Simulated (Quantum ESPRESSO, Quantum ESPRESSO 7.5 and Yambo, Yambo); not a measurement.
**MoSeS (2H monolayer (Janus)): G0W0 with and without spin-orbit coupling**

Is the spin-orbit change of the gap of MoSeS (2H monolayer (Janus)) the same in DFT and in GW?

Program: Quantum ESPRESSO 7.5 and Yambo 5.3.0. Level of theory: PBE and many-body steps on it, plane waves. Results are calculated unless marked as measured.

**The experiments to reproduce.**

- Gap 1.755 eV: optical gap, A-exciton transition energy from PL; photoluminescence; 77 K; monolayer (exfoliated MoSe2 monolayer thermally sulfurized at 800 C) on SiO2/Si (“Lifetime of Excitons in Janus Monolayer MoSSe Prepared from Exfoliated MoSe2”, 2021, arxiv:2112.11211).

## 1. The starting structure

The cell holds 3 atoms: 1 Mo, 1 S and 1 Se. Cell: a = 3.252 Å, b = 3.252 Å, c = 16.000 Å, α = 90.0°, β = 90.0°, γ = 120.0°. Vacuum lies along c.

The structure was relaxed with PBE. The runs that relaxed it are not among those shown.

## 2. Empty states on the mesh, 6×6×1 mesh, 101 bands

This step: Quantum ESPRESSO 7.5; DFT, PBE, plane waves, norm-conserving pseudopotentials.

The sums over transitions need many empty states on a uniform mesh; this step solves for them.

Contents of pw.in:

```
&control
  calculation = 'nscf'
  prefix = 'x'
  outdir = 'o'
  pseudo_dir = 'pseudo'
/
&system
  ibrav = 0
  nat = 3
  ntyp = 3
  ecutwfc = 104.0
  nbnd = 101
  force_symmorphic = .true.
/
&electrons
  conv_thr = 1e-9
  electron_maxstep = 80
  diago_full_acc = .true.
  diago_thr_init = 5e-6
/
ATOMIC_SPECIES
  Mo 95.95 Mo.upf
  S 32.06 S.upf
  Se 78.971 Se.upf
CELL_PARAMETERS angstrom
  3.2520931010 -0.0000000003 0.0000000000
  -1.6260465503 2.8163952411 0.0000000000
  0.0000000000 0.0000000000 16.0000000000
ATOMIC_POSITIONS crystal
  Mo 0.3333333333 0.6666666667 0.5036921124
  S 0.6666666667 0.3333333333 0.5991880440
  Se 0.6666666667 0.3333333333 0.3971198436
K_POINTS automatic
  6 6 1 0 0 0
```

Run with:

```console
> OMP_NUM_THREADS=1 mpirun -n 4 pw.x -nk 4 -in pw.in > pw.out
```

The log of the run:

```text
Program PWSCF v.7.5 starts

     This program is part of the open-source Quantum ESPRESSO suite
     for quantum simulation of materials; please cite
         "P. Giannozzi et al., J. Phys.:Condens. Matter 21 395502 (2009);
         "P. Giannozzi et al., J. Phys.:Condens. Matter 29 465901 (2017);
         "P. Giannozzi et al., J. Chem. Phys. 152 154105 (2020);
     in publications or presentations arising from this work. More details at

     Atomic positions and unit cell read from directory:
     o/x.save/

     Message from routine setup:
[...]
-206.5832-146.0844-146.0844-146.0278 -59.6745 -46.2791 -46.2754 -46.2308
[...]
31.9213  32.2677  33.1023  33.1455  33.7849  33.8730  33.8992  34.1932
    34.3499  34.9535  35.3879  35.6696  35.6919  36.4287  36.6873  36.9271
    37.1053  37.5601  37.9777  38.2754  38.7156

          k =-0.0000-0.5774 0.0000 ( 17688 PWs)   bands (ev):

     [... further k-points ...]

     highest occupied, lowest unoccupied level (ev):     1.1497    2.7094

     XML data file, pseudopotentials, collected wavefunctions

=------------------------------------------------------------------------------=
   JOB DONE.
=------------------------------------------------------------------------------=
```

Wall time 36 s (4 MPI ranks of Arm Neoverse V1, shared host); peak memory 0.97 GiB; 2.4 min of CPU time.

This step gave:

```
gap                                                           : 1.560 eV
k of the valence top                                          : 0, 0, 0
k of the conduction bottom                                    : 0.3333, 0.3333, 0
least direct gap                                              : 1.566 eV
k points computed                                             : 7
lowest point of the top converged band, above the valence top : 35.59 eV
```

On this mesh the gap is 1.560 eV.

The density comes from a self-consistent run that is not shown.

## 3. Conversion and set-up

This step: Yambo 5.3.0; conversion and set-up on PBE, plane waves, norm-conserving pseudopotentials.

The states are converted to the many-body program's format and the q mesh is built.

Run with:

```console
> (cd o/x.save; p2y > p2y.log; mv SAVE ../..); yambo > setup.log
```

The log of the run:

```text
 Yambo, version 5.3.0

 [02] CORE Variables Setup
 =========================

  [02.01] Unit cells
  ==================

  Cell kind             :  HCP
  Atoms in the cell     :  Mo  S  Se
  number of Mo atoms    :  1
  number of S  atoms    :  1
  number of Se atoms    :  1

  List of atomic masses
  Mass of Mo    :  95.95000
  Mass of S     :  32.06000
  Mass of Se    :  78.97100

  List of atomic coordinates    : [cc]
  Mo1       : -0.55315E-10   3.5481       15.229      order 1
  S1       :   3.07278   1.77407  18.11682  order 2
[...]
BZ  Q-points                                      :   36

 K/Q-points units:
 rlu = crystal or reduced units; cc = cartesian coordinates; iku = interal k-units

 Q [1]          [rlu]:  0.000000  0.000000  0.000000
 Q [2]          [rlu]:  0.10586E-16  0.16667       0.0000
 Q [3]          [rlu]:  0.21172E-16  0.33333       0.0000
 Q [4]          [rlu]: -0.31758E-16 -0.50000       0.0000
 Q [5]          [rlu]:  0.166667  0.166667  0.000000
 Q [6]          [rlu]:  0.166667  0.333333  0.000000
 Q [7]          [rlu]:  0.333333  0.333333  0.000000

  [03.01] X indexes
  =================

   [03.01.01] Sigma indexes
   ========================

 [06] Game Over & Game summary
```

## 4. Scalar-relativistic

G0W0 replaces the xc potential by the self-energy, built once from these orbitals. Only a window of levels is corrected, while the sums run over the empty bands that the input names.

This step: G0W0 on PBE, plane waves, norm-conserving pseudopotentials.

Contents of gw1.in:

```
HF_and_locXC
gw0
dyson
ppa
em1d
rim_cut
rim_w
RandQpts= 3000000
RandGvec= 100 RL
CUTGeo= "slab z"
RandGvecW= 9 RL
EXXRLvcs= 104 Ry
VXCRLvcs= 416 Ry
Chimod= "HARTREE"
% BndsRnXp
 1 | 101 |
%
NGsBlkXp= 8 Ry
% LongDrXp
 1 | 1 | 0 |
%
% GbndRnge
 1 | 101 |
%
DysSolver= "n"
ExtendOut
PPAPntXp= 27.21138 eV
% QPkrange
 1 | 1 | 21 | 24 |
 7 | 7 | 21 | 24 |
%
```

Run with:

```console
> OMP_NUM_THREADS=1 mpirun -n 4 yambo -F gw1.in -J gw1 -C gw1 > gw1.log
```

The log of the run:

```text
 Yambo, version 5.3.0

 [02] CORE Variables Setup
 =========================

  [... cell, symmetries and grids as in the set-up ...]

  [02.05] Energies & Occupations
  ==============================

  [X] === General ===
  [X] Electronic Temperature                        :  0.000000  0.000000 [eV K]
  [X] Bosonic    Temperature                        :  0.000000  0.000000 [eV K]
  [X] Finite Temperature mode                       : no
  [X] El. density                                   :  0.30025E+24 [cm-3]
  [X] Fermi Level                                   :  1.149714 [eV]

  [X] === Gaps and Widths ===
  [X] Conduction Band Min                           :  1.559727 [eV]
  [X] Valence Band Max                              :  0.000000 [eV]
  [X] Filled Bands                                  :  22
  [X] Empty Bands                                   :   23  101
  [X] Direct Gap                                    :  1.565665 [eV]
  [X] Direct Gap localized at k                     :   7
  [X] Indirect Gap                                  :  1.559727 [eV]
  [X] Indirect Gap between kpts                     :   1   7
  [X] Last valence band width                       :  0.883111 [eV]
  [X] 1st conduction band width                     :  1.241595 [eV]

 [03] Transferred momenta grid and indexing
 ==========================================

 IBZ Q-points                                      :   7
 BZ  Q-points                                      :   36

 K/Q-points units:
 rlu = crystal or reduced units; cc = cartesian coordinates; iku = interal k-units

 Q [1]          [rlu]:  0.000000  0.000000  0.000000
 Q [2]          [rlu]:  0.10586E-16  0.16667       0.0000
 Q [3]          [rlu]:  0.21172E-16  0.33333       0.0000
 Q [4]          [rlu]: -0.31758E-16 -0.50000       0.0000
 Q [5]          [rlu]:  0.166667  0.166667  0.000000
 Q [6]          [rlu]:  0.166667  0.333333  0.000000
 Q [7]          [rlu]:  0.333333  0.333333  0.000000

 [04] Coloumb potential Random Integration (RIM)
 ===============================================

 Performing RIM of v_slab

  [04.01] RIM initialization
  ==========================

  * Diagonal components only detected *

  8 x (sBL volume)        :  0.055738 [a.u.]
  sBZ random points       :  3000000
  Points outside the sBZ  :  24001124
  RL volume               :  0.250822 [a.u.]
  Integrated volume       :  0.250811 [a.u.]

  [04.02] RIM integrals
  =====================

  Gamma point sphere radius             :  0.046200 [a.u.]
  Points outside the sphere             :  2398760
  [Int_sBZ(q=0) 1/q^2]*(Vol_sBZ)^(-1/3) =:  7.607759
                                 should be <:  7.795600

  Summary of Coulomb integrals for non-metallic bands |Q|[au] RIM/Bare

  Q [1] 0.100000E-4 0.975904 * Q [2] 0.196760 1.061153
  Q [5] 0.340798 1.039458 * Q [3] 0.393519 1.032010
  Q [6] 0.520577 1.019573 * Q [4] 0.590279 1.015583
  Q [7] 0.681596 1.011505
  Non-periodic chartesian directions : none
  Optical renormalization            :  30.23562 [au]
  Polarizability dimension           : length

 [05] Coloumb potential CutOffslab
 =================================

 Cut directionsZ
 Slab Cutoff:Z
 Symmetry test passed : yes

 [06] Dipoles
 ============

  [06.01] Setup: observables and procedures
  =========================================

  [WARNING] [x,Vnl] slows the Dipoles computation. To neglect it rename the ns.kb_pp file

 [07] Dynamic Dielectric Matrix (PPA)
 ====================================

 [WR./gw1//ndb.pp]---------------------------------------------------------------
  Brillouin Zone Q/K grids (IBZ/BZ)                :    7   36    7   36
  RL vectors                                       :  21345 [WF]
  Coulomb cutoff potential                         : slab z
  Electronic Temperature                           :  0.000000 [K]
  Bosonic    Temperature                           :  0.000000 [K]
  PPA    diel. fun.  energies                      : Perdew, Burke & Ernzerhof(X)+Perdew, Burke & Ernzerhof(C)
[...]
E_xc :  -70.81782 [Ry]

  Local XC kind (lXC) : Perdew, Burke & Ernzerhof(X)+Perdew, Burke & Ernzerhof(C)
  Non-Local XC kind (nlXC) : Hartree-Fock

  Corrections @ K [1] :  [eV]
 <21|nlXC|21> = -18.02030  0.31487E-17 <21|lXC|21> = -16.63569 -0.75527E-15
 <22|nlXC|22> = -16.25664 -0.10100E-17 <22|lXC|22> = -15.27089  0.000000
 <23|nlXC|23> = -11.36140 -0.30221E-17 <23|lXC|23> = -15.76189  0.000000
 <24|nlXC|24> = -11.36138 -0.14694E-17 <24|lXC|24> = -15.76189 -0.18882E-15

  Corrections @ K [7] :  [eV]
 <21|nlXC|21> = -17.84283  0.12856E-16 <21|lXC|21> = -14.94060 -0.18882E-15
 <22|nlXC|22> = -16.80335 -0.13687E-17 <22|lXC|22> = -16.37047  0.47204E-16
 <23|nlXC|23> = -13.43357 -0.25080E-17 <23|lXC|23> = -17.55880  0.18882E-15
 <24|nlXC|24> = -10.74402 -0.15812E-17 <24|lXC|24> = -15.54069 -0.70806E-16

  [08.01] Hartree-Fock occupations report
  =======================================

  [Hartree-Fock] === General ===
  [Hartree-Fock] Electronic Temperature             :  0.000000  0.000000 [eV K]
  [Hartree-Fock] Bosonic    Temperature             :  0.000000  0.000000 [eV K]
  [Hartree-Fock] Finite Temperature mode            : no
  [Hartree-Fock] El. density                        :  0.30025E+24 [cm-3]
  [Hartree-Fock] Fermi Level                        :  1.149714 [eV]

  [Hartree-Fock] === Gaps and Widths ===
  [Hartree-Fock] Conduction Band Min                :  1.733087 [eV]
  [Hartree-Fock] Valence Band Max                   : -0.241154 [eV]
  [Hartree-Fock] Filled Bands                       :  22
  [Hartree-Fock] Empty Bands                        :   23  101
  [Hartree-Fock] Direct Gap                         :  2.322815 [eV]
  [Hartree-Fock] Direct Gap localized at k          :   5
  [Hartree-Fock] Indirect Gap                       :  1.974241 [eV]
  [Hartree-Fock] Indirect Gap between kpts          :   2   5
  [Hartree-Fock] Last valence band width            :  0.744588 [eV]
  [Hartree-Fock] 1st conduction band width          :  5.468732 [eV]

 [09] Dyson equation: Newton solver
 ==================================

  [09.01] RIM-W interpolation
  ===========================

  [WARNING] RIM-W works only for 2D semiconductors with slab cutoff
  Found compatible q grid: 2D
  q_min[ 1 ]:  0.16667      0.54267E-11   0.0000     [rlu]
   0.166667  0.083333  0.000000 [iku]
  q_min[ 2 ]:  0.10586E-16  0.16667       0.0000     [rlu]
   0.17753E-10  0.16667       0.0000     [iku]
  G-vectors :   9
  G-vectors loaded:   63
  Number of interpolated frequencies:  2

  Evaluating coefficients q = 0
  Evaluating coefficients q = 0

  [09.02] RIM-W integrals
  =======================

  8 x (sBL volume)        :  0.055738 [a.u.]
  sBZ random points       :  3000000
  Points outside the sBZ  :  24001124
  RL volume               :  0.250822 [a.u.]
  Integrated volume       :  0.250811 [a.u.]

  [09.03] RIM integrals
  =====================

  Comparison between head Wc = W - v averages: < Wc > [au] RIM-W/RIM

   < -Wc [Q = 1] > 0.426471E-1 0.648881E-4 * < -Wc [Q = 2] > 0.005442 0.005234
   < -Wc [Q = 3] > 0.950011E-3 0.931201E-3 * < -Wc [Q = 4] > 0.320520E-3 0.317105E-3
   < -Wc [Q = 5] > 0.001384 0.001350 * < -Wc [Q = 6] > 0.453028E-3 0.447857E-3
   < -Wc [Q = 7] > 0.215965E-3 0.214501E-3

  Comparison between head Wc = W - v averages: < Wc > [au] RIM-W/RIM

   < -Wc [G = 1,G`=0] > 0.426471E-1 0.648881E-4 * < -Wc [G = 2,G`=0] >-0.002815 0.000000
   < -Wc [G = 3,G`=0] >-0.002815 0.000000 * < -Wc [G = 4,G`=0] > 0.220736E-4  0.00000
   < -Wc [G = 5,G`=0] > 0.220753E-4  0.00000 * < -Wc [G = 6,G`=0] > 0.175607E-3  0.00000
   < -Wc [G = 7,G`=0] > 0.175607E-3  0.00000 * < -Wc [G = 8,G`=0] >-0.337398E-4  0.00000
   < -Wc [G = 9,G`=0] >-0.337403E-4  0.00000

 [10] G0W0 (W PPA)
 =================

 [  GW  ] Bands range     :    1  101
 [GW/PPA] G damping       :  0.100000 [eV]

 QP @ state[ 1 ] K range:  1  1
 QP @ state[ 1 ] b range:  21  24
 QP @ state[ 2 ] K range:   7   7
 QP @ state[ 2 ] b range:  21  24

  Sc/G bands                                       :    1  101
  Sc/G damping                                     :  0.100000 ev
  Sc bands terminator                              : no
  Sx RL components                                 :  17607

  QP @ state[ 1 ] K range                          :  1  1
  QP @ state[ 1 ] b range                          :  21  24
  QP @ state[ 2 ] K range                          :   7   7
  QP @ state[ 2 ] b range                          :  21  24
  GF energies kind                                 : Perdew, Burke & Ernzerhof(X)+Perdew, Burke & Ernzerhof(C)
  GF WF`s kind                                     : Perdew, Burke & Ernzerhof(X)+Perdew, Burke & Ernzerhof(C)
  Xs energies kind                                 : Perdew, Burke & Ernzerhof(X)+Perdew, Burke & Ernzerhof(C)
  Xs WF`s kind                                     : Perdew, Burke & Ernzerhof(X)+Perdew, Burke & Ernzerhof(C)

 [14] Game Over & Game summary
```

This step gave:

```
G0W0 gap on the points computed              : 2.420 eV
starting gap on the mesh                     : 1.560 eV
k of the valence top                         : 0.3333, 0.3333, 0
k of the conduction bottom                   : 0.3333, 0.3333, 0
least direct G0W0 gap on the computed points : 2.420 eV
Z at the valence top                         : 0.7376
Z at the conduction bottom                   : 0.7318
```

The gap on the mesh goes from 1.56 eV to 2.42 eV, a correction of +0.86 eV.

## 5. Empty states on the mesh, 6×6×1 mesh, 202 bands

This step: Quantum ESPRESSO 7.5; DFT, PBE with spin-orbit coupling, plane waves, norm-conserving pseudopotentials.

pw.in: that of step 2 with these lines changed.

```diff
@@ -11,4 +11,6 @@
   ecutwfc = 104.0
-  nbnd = 101
+  nbnd = 202
   force_symmorphic = .true.
+  noncolin = .true.
+  lspinorb = .true.
 /
```

Run with:

```console
> OMP_NUM_THREADS=1 mpirun -n 4 pw.x -nk 4 -in pw.in > pw.out
```

The log of the run:

```text
[banner, memory and clock lines left out]
Program PWSCF v.7.5 starts

     Atomic positions and unit cell read from directory:
     o/x.save/

     Message from routine setup:
     using ibrav=0 with symmetry is DISCOURAGED, use correct ibrav instead

     G-vector sticks info

     bravais-lattice index     =            0
     lattice parameter (alat)  =       6.1456  a.u.
     unit-cell volume          =     988.9473 (a.u.)^3
     number of atoms/cell      =            3
     number of atomic types    =            3
     number of electrons       =        44.00
[...]
[... 14 further rows ...]
[...]
36.7762  36.7767

          k = 0.0000 0.3849 0.0000 ( 17715 PWs)   bands (ev):

  -206.4935-206.4935-149.9711-149.9711-144.1186-144.1186-144.0808-144.0808
[...]
13.5379  13.5557  14.5865  14.5905  15.0158  15.0164  15.3146  15.3322
     [... 14 further rows ...]
    37.0995  37.1136  37.5601  37.5616  37.9773  37.9802  38.2675  38.2851
    38.7129  38.7204

          k =-0.0000-0.5774 0.0000 ( 17688 PWs)   bands (ev):

     [... further k-points ...]

     highest occupied, lowest unoccupied level (ev):     1.2343    2.7061

     XML data file, pseudopotentials, collected wavefunctions
```

It took 3.7 min on 4 MPI ranks; peak memory 2.8 GiB; 15 min of CPU time.

Numbers from this step:

```yaml
gap: 1.472 eV
k_of_the_valence_top: 0.3333, 0.3333, 0
k_of_the_conduction_bottom: 0.3333, 0.3333, 0
least_direct_gap: 1.472 eV
k_points_computed: 7
lowest_point_of_the_top_converged_band_above_the_valence_top: 35.51 eV
```

On this mesh the gap is 1.472 eV.

The density comes from a self-consistent run that is not shown, made with spin-orbit coupling and fully relativistic files.

## 6. Conversion and set-up

This step: Yambo 5.3.0; conversion and set-up on PBE with spin-orbit coupling, plane waves, norm-conserving pseudopotentials.

Run with:

```console
> (cd o/x.save; p2y > p2y.log; mv SAVE ../..); yambo > setup.log
```

The log of the run:

```text
 Yambo, version 5.3.0

 [02] CORE Variables Setup
 =========================

  [02.01] Unit cells
  ==================

  Cell kind             :  HCP
  Atoms in the cell     :  Mo  S  Se
  number of Mo atoms    :  1
  number of S  atoms    :  1
  number of Se atoms    :  1

  List of atomic masses
  Mass of Mo    :  95.95000
  Mass of S     :  32.06000
  Mass of Se    :  78.97100

  List of atomic coordinates    : [cc]
  Mo1       : -0.55315E-10   3.5481       15.229      order 1
  S1       :   3.07278   1.77407  18.11682  order 2
[...]
BZ  Q-points                                      :   36

 K/Q-points units:
 rlu = crystal or reduced units; cc = cartesian coordinates; iku = interal k-units

 Q [1]          [rlu]:  0.000000  0.000000  0.000000
 Q [2]          [rlu]:  0.10586E-16  0.16667       0.0000
 Q [3]          [rlu]:  0.21172E-16  0.33333       0.0000
 Q [4]          [rlu]: -0.31758E-16 -0.50000       0.0000
 Q [5]          [rlu]:  0.166667  0.166667  0.000000
 Q [6]          [rlu]:  0.166667  0.333333  0.000000
 Q [7]          [rlu]:  0.333333  0.333333  0.000000

  [03.01] X indexes
  =================

   [03.01.01] Sigma indexes
   ========================

 [06] Game Over & Game summary
```

(Continued in part 2 of 2.)

[Paths, hosts, dates, memory and timing lines, banners, echoed tables and standing remarks are left out of the program output.]

[Logs are printed without paths, hosts, clocks, repeated set-up lines and the standing remarks that a program may print on its own settings, such as how far it seeks lower states.]

[Runs of the session that timed out or met a known fault of the program may be left out.]

[Hosts, paths, dates, database ids (printed as entryN), source tags and the programs' standing remarks are cut or masked in the printed files.]
